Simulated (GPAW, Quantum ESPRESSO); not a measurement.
# O K ELNES/XANES of NaHO (Cmcm) from DFT, part 4 of 6

Do two independent programs agree on the O K edge of NaHO (Cmcm)? The same cell and functional are run with XSpectra and with GPAW.

Quantum ESPRESSO 7.5 and GPAW 26.7.0; core-hole supercells, plane-wave PAW LDA.

So far. Step 8 (Spectrum with FCH, O atom 3 (Quantum ESPRESSO)): The hole costs E(hole) − E(ground) = 530.16 eV, and the lowest empty level of the hole cell lies at 4.17 eV, which puts the zero at 534.34 eV. One term is added: -8.83 eV, since the hole is spin-paired here and a spin-polarised one costs that much less in the free atom (computed apart). The photon energy is then 525.51 eV.

### Step 12. The field without a hole (GPAW)

Level of this step: plane-wave PAW DFT, LDA, self-consistent field (GPAW).

The second program starts from its own ground state, on the same cell and functional.

scf.py reads:

```python
import numpy as np
from ase import Atoms
from ase.parallel import parprint, paropen
from gpaw import GPAW, PW, FermiDirac, Mixer, MixerDif, setup_paths
from gpaw.test import gen
setup_paths.insert(0, '.')
gen('O', name='nch1s', xcname='LDA', corehole=(1, 0, 0), write_xml=True)
from gpaw.mpi import world
world.barrier()

atoms = Atoms('Na2O2H2',
    cell=[[1.68429369, -5.45125842, 0],
     [1.68429369, 5.45125842, 0],
     [0, 0, 3.3531446]],
    scaled_positions=[[0.660689, 0.339311, 0.25],
     [0.339311, 0.660689, 0.75],
     [0.13047435, 0.86952565, 0.75],
     [0.86952565, 0.13047435, 0.25],
     [0.95804366, 0.04195634, 0.25],
     [0.04195634, 0.95804366, 0.75]],
    pbc=True)
atoms.calc = calc = GPAW(legacy_gpaw=True, mode=PW(500, force_complex_dtype=True), xc='LDA', setups={2: 'nch1s'},
    kpts={'size': (8, 8, 7), 'gamma': True}, occupations=FermiDirac(0.05),
    charge=0, mixer=Mixer(0.1, 5, 50), maxiter=150,
    convergence={'density': 0.0001, 'eigenstates': 1e-6}, txt='scf.txt')
energy = atoms.get_potential_energy() + calc.get_reference_energy()
ef = calc.get_fermi_level()
out = dict(energy=energy, fermi=ef, forces=atoms.get_forces().tolist())
parprint(f'all-electron energy {energy:.4f} eV, Fermi level {ef:.4f} eV')
ev = np.array([[calc.get_eigenvalues(k, s) for k in range(len(calc.get_ibz_k_points()))] for s in range(calc.get_number_of_spins())])
out['homo'], out['lumo'], out['counts'] = ev[ev < ef].max(), ev[ev > ef].min(), sorted(set((ev < ef).sum((0, 2)).tolist()))
out['filled'] = (ev[:, 0] < ef).sum(1).tolist()
import json
with paropen('out.json', 'w') as f:
    json.dump(out, f)
```

Started as:

```sh
> OMP_NUM_THREADS=1 mpirun -n 4 gpaw python scf.py
```

Numbers of over 12 decimals in the logs are rounded to 6 here.

The program printed:

```text
Input parameters:
  convergence: {density: 0.0001,
                eigenstates: 1e-06}
  kpts: {gamma: True,
         size: (8, 8, 7)}
  maxiter: 150
  mixer: {backend: pulay,
          beta: 0.1,
          method: separate,
          nmaxold: 5,
          weight: 50}
  mode: {ecut: 500.0,
         force_complex_dtype: True,
         name: pw}
  occupations: {fixmagmom: False,
                name: fermi-dirac,
[...]
--------------------------------
2s(2) :    -0.872866     1.079797
*s    :     0.127134
2p(4) :    -0.337925     0.876472
*p    :     0.662075
*d    :     0.000000
--------------------------------

Diagonalizing with gridspacing h=0.050

state   all-electron     PAW
-------------------------------
2s:      -0.872866    -0.873954
2p:      -0.337925    -0.341740
*d:                    0.050276
*f:                    0.077289
-------------------------------
all-electron energy -12906.5055 eV, Fermi level 0.7182 eV
[key lines of the parts left out:]
Converged after 13 iterations.
Dipole moment: (-0.000000, -0.000000, 0.000000) |e|*Ang
Free energy:    -29.014342
Fermi level: 0.71823
```

The mesh shows a gap of 2.89 eV, so the hole is first treated in a charged cell, without the excited electron.

### Step 13. Spectrum without a core hole, O atom 3 (GPAW)

This cheap baseline ignores the attraction of the hole: it shows the absorber's empty states as they are in the ground state. The data set with a hole of occupation 0 only carries the core orbital.

xas.py reads:

```python
import numpy as np
from ase import Atoms
from ase.parallel import parprint, paropen
from gpaw import GPAW, PW, FermiDirac, Mixer, MixerDif, setup_paths
from gpaw.test import gen
setup_paths.insert(0, '.')
gen('O', name='nch1s', xcname='LDA', corehole=(1, 0, 0), write_xml=True)
from gpaw.mpi import world
world.barrier()

atoms = Atoms('Na2O2H2',
    cell=[[1.68429369, -5.45125842, 0],
     [1.68429369, 5.45125842, 0],
     [0, 0, 3.3531446]],
    scaled_positions=[[0.660689, 0.339311, 0.25],
     [0.339311, 0.660689, 0.75],
     [0.13047435, 0.86952565, 0.75],
     [0.86952565, 0.13047435, 0.25],
     [0.95804366, 0.04195634, 0.25],
     [0.04195634, 0.95804366, 0.75]],
    pbc=True)
atoms.calc = calc = GPAW(legacy_gpaw=True, mode=PW(500, force_complex_dtype=True), xc='LDA', setups={2: 'nch1s'},
    kpts={'size': (8, 8, 7), 'gamma': True}, occupations=FermiDirac(0.02),
    charge=0, mixer=Mixer(0.1, 5, 50), maxiter=150,
    convergence={'density': 0.0001, 'eigenstates': 1e-6}, txt='scf.txt')
energy = atoms.get_potential_energy() + calc.get_reference_energy()
ef = calc.get_fermi_level()
out = dict(energy=energy, fermi=ef, forces=atoms.get_forces().tolist())
parprint(f'all-electron energy {energy:.4f} eV, Fermi level {ef:.4f} eV')
ev = np.array([[calc.get_eigenvalues(k, s) for k in range(len(calc.get_ibz_k_points()))] for s in range(calc.get_number_of_spins())])
out['homo'], out['lumo'], out['counts'] = ev[ev < ef].max(), ev[ev > ef].min(), sorted(set((ev < ef).sum((0, 2)).tolist()))
out['filled'] = (ev[:, 0] < ef).sum(1).tolist()

from ase.units import Ha
from gpaw.xas import dipole_matrix_elements
nb = int(calc.get_number_of_electrons() / 2) + 40
top, nb = nb, nb + 8 + nb // 12
nscf = calc.fixed_density(kpts={'size': (7, 7, 7), 'gamma': True}, nbands=nb,
    convergence={'bands': top, 'eigenstates': 5e-3}, maxiter=60, txt='nscf.txt')
cell = atoms.cell.array
ops = [cell.T @ U.T @ np.linalg.inv(cell.T) for U in nscf.wfs.kd.symmetry.op_scc]
filled = [14]  # bands filled in the ground state, by spin
E = np.arange(-25, 34, 0.1)
fwhm = np.interp(E, [4, 25], [0.9, 3.5])
Y, X, zero, highest = 0, 0, 1e9, 1e9
for spin in range(nscf.get_number_of_spins()):
    wfs = nscf.wfs
    mine = wfs.bd.get_slice()  # this rank's bands
    A = dipole_matrix_elements(wfs.setups[2])
    eps = np.zeros((wfs.kd.nibzkpts, nb))
    d = np.zeros((3, A.shape[1], wfs.kd.nibzkpts, nb), complex)
    for kpt in wfs.kpt_u:
        if kpt.s == spin and 2 in kpt.P_ani:
            eps[kpt.k, mine] = kpt.eps_n * Ha
            d[:, :, kpt.k, mine] = (kpt.weight * wfs.nspins / 2) ** 0.5 * np.inner(A, kpt.P_ani[2])
    world.sum(eps)
    world.sum(d)
    T = np.einsum('amkn,bmkn->abkn', d, d.conj()).real
    T = sum(np.einsum('ai,ijkn,bj->abkn', R, T, R) for R in ops) / len(ops)
    empty = np.ones_like(eps, bool) & (np.arange(nb) >= filled[spin])
    zero, highest = min(zero, eps[empty].min()), min(highest, eps[:, top - 1].min())
    lines = [(eps, T, empty)] if spin == 0 else lines + [(eps, T, empty)]
for eps, T, empty in lines:
    f = np.einsum('aakn->akn', T).reshape(3, -1)
    x = eps.ravel() - zero
    w = np.interp(x, E, fwhm) / 2.35482
    g = np.exp(-0.5 * ((E[:, None] - x) / w) ** 2) / (w * (2 * np.pi) ** 0.5)
    Y = Y + (f * empty.ravel()) @ g.T
    X = X + (f * ~empty.ravel()) @ g.T
out.update(E=E.round(2).tolist(), xas=Y.tolist(), xes=X.tolist(), zero=zero, valid=highest - zero, nk=len(eps), nb=nb)
for i in range(0, len(E), 10):
    parprint(f'{E[i]:7.2f}', *(f'{v:10.3e}' for v in Y[:, i]))
import json
with paropen('out.json', 'w') as f:
    json.dump(out, f)
```

Started as:

```sh
> OMP_NUM_THREADS=1 mpirun -n 4 gpaw python xas.py
```

The program printed:

```text
Input parameters:
  convergence: {density: 0.0001,
                eigenstates: 1e-06}
  kpts: {gamma: True,
         size: (8, 8, 7)}
  maxiter: 150
  mixer: {backend: pulay,
          beta: 0.1,
          method: separate,
          nmaxold: 5,
          weight: 50}
  mode: {ecut: 500.0,
         force_complex_dtype: True,
         name: pw}
  occupations: {fixmagmom: False,
                name: fermi-dirac,
[...]
*p    :     0.662075
*d    :     0.000000
--------------------------------

Diagonalizing with gridspacing h=0.050

state   all-electron     PAW
-------------------------------
2s:      -0.872866    -0.873954
2p:      -0.337925    -0.341740
*d:                    0.050276
*f:                    0.077289
-------------------------------
all-electron energy -12906.5055 eV, Fermi level 0.0814 eV
[...]
32.00  4.536e-05  4.099e-05  5.317e-05
  33.00  4.909e-05  4.693e-05  5.033e-05
[key lines of the parts left out:]
Converged after 13 iterations.
Dipole moment: (-0.000000, -0.000000, 0.000000) |e|*Ang
Free energy:    -29.014342
Fermi level: 0.08141
```

The O K spectrum, O atom 3, no core hole (energy from the lowest empty level; intensity scaled to a mean of 1 over the first 20 eV; polarised curves are means over the symmetry-equivalent atoms):

```
E (eV)  isotropic  ε ∥ x  ε ∥ y  ε ∥ z
  -2.0       0.00   0.00   0.00   0.00
  -1.0       0.00   0.00   0.00   0.00
   0.0       0.02   0.01   0.05   0.01
   1.0       0.26   0.16   0.46   0.17
   2.0       0.64   0.45   0.96   0.50
   3.0       0.86   0.62   1.22   0.74
   4.0       0.92   0.86   1.16   0.73
   5.0       0.98   0.78   1.42   0.75
   6.0       1.66   1.00   2.22   1.75
   7.0       2.09   1.74   2.62   1.90
   8.0       1.69   1.82   1.62   1.64
   9.0       0.70   0.73   0.72   0.65
  10.0       0.59   0.77   0.57   0.43
  11.0       0.79   1.20   0.62   0.55
  12.0       0.77   1.03   0.57   0.70
  13.0       1.02   1.03   0.97   1.06
  14.0       1.25   0.98   1.51   1.25
  15.0       1.15   0.66   1.68   1.10
  16.0       1.00   0.58   1.45   0.97
  17.0       0.92   0.65   1.23   0.88
  18.0       1.02   0.84   1.31   0.91
  19.0       1.15   1.10   1.39   0.97
  20.0       1.16   1.26   1.31   0.93
  21.0       1.12   1.21   1.24   0.90
  22.0       1.07   1.03   1.26   0.92
  23.0       1.00   0.86   1.20   0.93
  24.0       0.88   0.76   1.00   0.87
  25.0       0.75   0.72   0.78   0.76
  26.0       0.65   0.67   0.63   0.65
  27.0       0.57   0.57   0.57   0.56
  28.0       0.51   0.47   0.55   0.51
  29.0       0.49   0.44   0.53   0.51
  30.0       0.49   0.45   0.48   0.54
  31.0       0.51   0.48   0.45   0.59
  32.0       0.53   0.52   0.47   0.61
```

Main maxima below 24 eV (height): 3.1 eV (0.87), 7.2 eV (2.10), 14.1 eV (1.25) and 19.5 eV (1.17). 

The same matrix elements for filled bands give the O K emission of O atom 3 (ground-state approximation; energy from the lowest empty level, largest value 1):

```
E (eV)  emission
-24.00      0.00
-23.25      0.00
-22.50      0.00
-21.75      0.00
-21.00      0.00
-20.25      0.01
-19.50      0.03
-18.75      0.00
-18.00      0.00
-17.25      0.00
-16.50      0.00
-15.75      0.00
-15.00      0.00
-14.25      0.00
-13.50      0.00
-12.75      0.00
-12.00      0.00
-11.25      0.00
-10.50      0.00
 -9.75      0.00
 -9.00      0.01
 -8.25      0.14
 -7.50      0.38
 -6.75      0.27
 -6.00      0.02
 -5.25      0.05
 -4.50      0.52
 -3.75      0.98
 -3.00      0.62
 -2.25      0.04
 -1.50      0.00
 -0.75      0.00
  0.00      0.00
  0.75      0.00
  1.50      0.00
  2.25      0.00
  3.00      0.00
```

Emission maxima: -7.2 eV (0.39) and -3.6 eV (1.00).

### Step 14. Reference energy of the supercell (GPAW)

Total energies of two programs can't be mixed, so the cell and mesh of GPAW's hole run get a reference energy of their own.

scf.py, as its differences from that of step 12:

```diff
@@ -10,15 +10,21 @@
 
-atoms = Atoms('Na2O2H2',
-    cell=[[1.68429369, -5.45125842, 0],
-     [1.68429369, 5.45125842, 0],
-     [0, 0, 3.3531446]],
-    scaled_positions=[[0.660689, 0.339311, 0.25],
-     [0.339311, 0.660689, 0.75],
-     [0.13047435, 0.86952565, 0.75],
-     [0.86952565, 0.13047435, 0.25],
-     [0.95804366, 0.04195634, 0.25],
-     [0.04195634, 0.95804366, 0.75]],
+atoms = Atoms('Na4O4H4',
+    cell=[[3.36858739, 0, 3.3531446],
+     [-3.36858739, 0, 3.3531446],
+     [1.68429369, -5.45125842, 0]],
+    scaled_positions=[[0.2946555, 0.9553445, 0.321378],
+     [0.7946555, 0.4553445, 0.321378],
+     [0.7053445, 0.0446555, 0.678622],
+     [0.2053445, 0.5446555, 0.678622],
+     [0.80976282, 0.94023718, 0.2609487],
+     [0.30976282, 0.44023717, 0.2609487],
+     [0.19023718, 0.05976282, 0.7390513],
+     [0.69023718, 0.55976282, 0.7390513],
+     [0.14597817, 0.10402183, 0.91608732],
+     [0.64597817, 0.60402183, 0.91608732],
+     [0.85402183, 0.89597817, 0.08391268],
+     [0.35402183, 0.39597817, 0.08391268]],
     pbc=True)
-atoms.calc = calc = GPAW(legacy_gpaw=True, mode=PW(500, force_complex_dtype=True), xc='LDA', setups={2: 'nch1s'},
-    kpts={'size': (8, 8, 7), 'gamma': True}, occupations=FermiDirac(0.05),
+atoms.calc = calc = GPAW(legacy_gpaw=True, mode=PW(500, force_complex_dtype=True), xc='LDA', setups={4: 'nch1s'},
+    kpts={'size': (4, 4, 4), 'gamma': True}, occupations=FermiDirac(0.02),
     charge=0, mixer=Mixer(0.1, 5, 50), maxiter=150,
```

Started as:

```sh
> OMP_NUM_THREADS=1 mpirun -n 4 gpaw python scf.py
```

The program printed:

```text
Input parameters:
  convergence: {density: 0.0001,
                eigenstates: 1e-06}
  kpts: {gamma: True,
         size: (4, 4, 4)}
  maxiter: 150
  mixer: {backend: pulay,
          beta: 0.1,
          method: separate,
          nmaxold: 5,
          weight: 50}
  mode: {ecut: 500.0,
         force_complex_dtype: True,
         name: pw}
  occupations: {fixmagmom: False,
                name: fermi-dirac,
[...]
--------------------------------
2s(2) :    -0.872866     1.079797
*s    :     0.127134
2p(4) :    -0.337925     0.876472
*p    :     0.662075
*d    :     0.000000
--------------------------------

Diagonalizing with gridspacing h=0.050

state   all-electron     PAW
-------------------------------
2s:      -0.872866    -0.873954
2p:      -0.337925    -0.341740
*d:                    0.050276
*f:                    0.077289
-------------------------------
all-electron energy -25813.0139 eV, Fermi level 0.1264 eV
[key lines of the parts left out:]
Converged after 12 iterations.
Dipole moment: (-0.000000, 0.000000, 0.000000) |e|*Ang
Free energy:    -58.031600
Fermi level: 0.12642
```

Reference energy: -25813.014 eV with the cores included.

(Continued in part 5 of 6.)

[Banner, clock and machine lines of the logs are left out without a mark of their own.]

[Logs are printed without paths, hosts, clocks, repeated set-up lines and the standing remarks that a program may print on its own settings, such as how far it seeks lower states.]

[Hosts, paths, dates, database ids (printed as entryN), source tags and the programs' standing remarks are cut or masked in the printed files.]

[Lists of maxima count a maximum above −3 eV only where it reaches 4 % of the highest in the window and stands out from its surroundings by 2 % of it (1.5 % where it reaches 55 %); shoulders and weaker maxima are passed over, and of the rest the first, up to two pre-edge ones and the few strongest are named.]
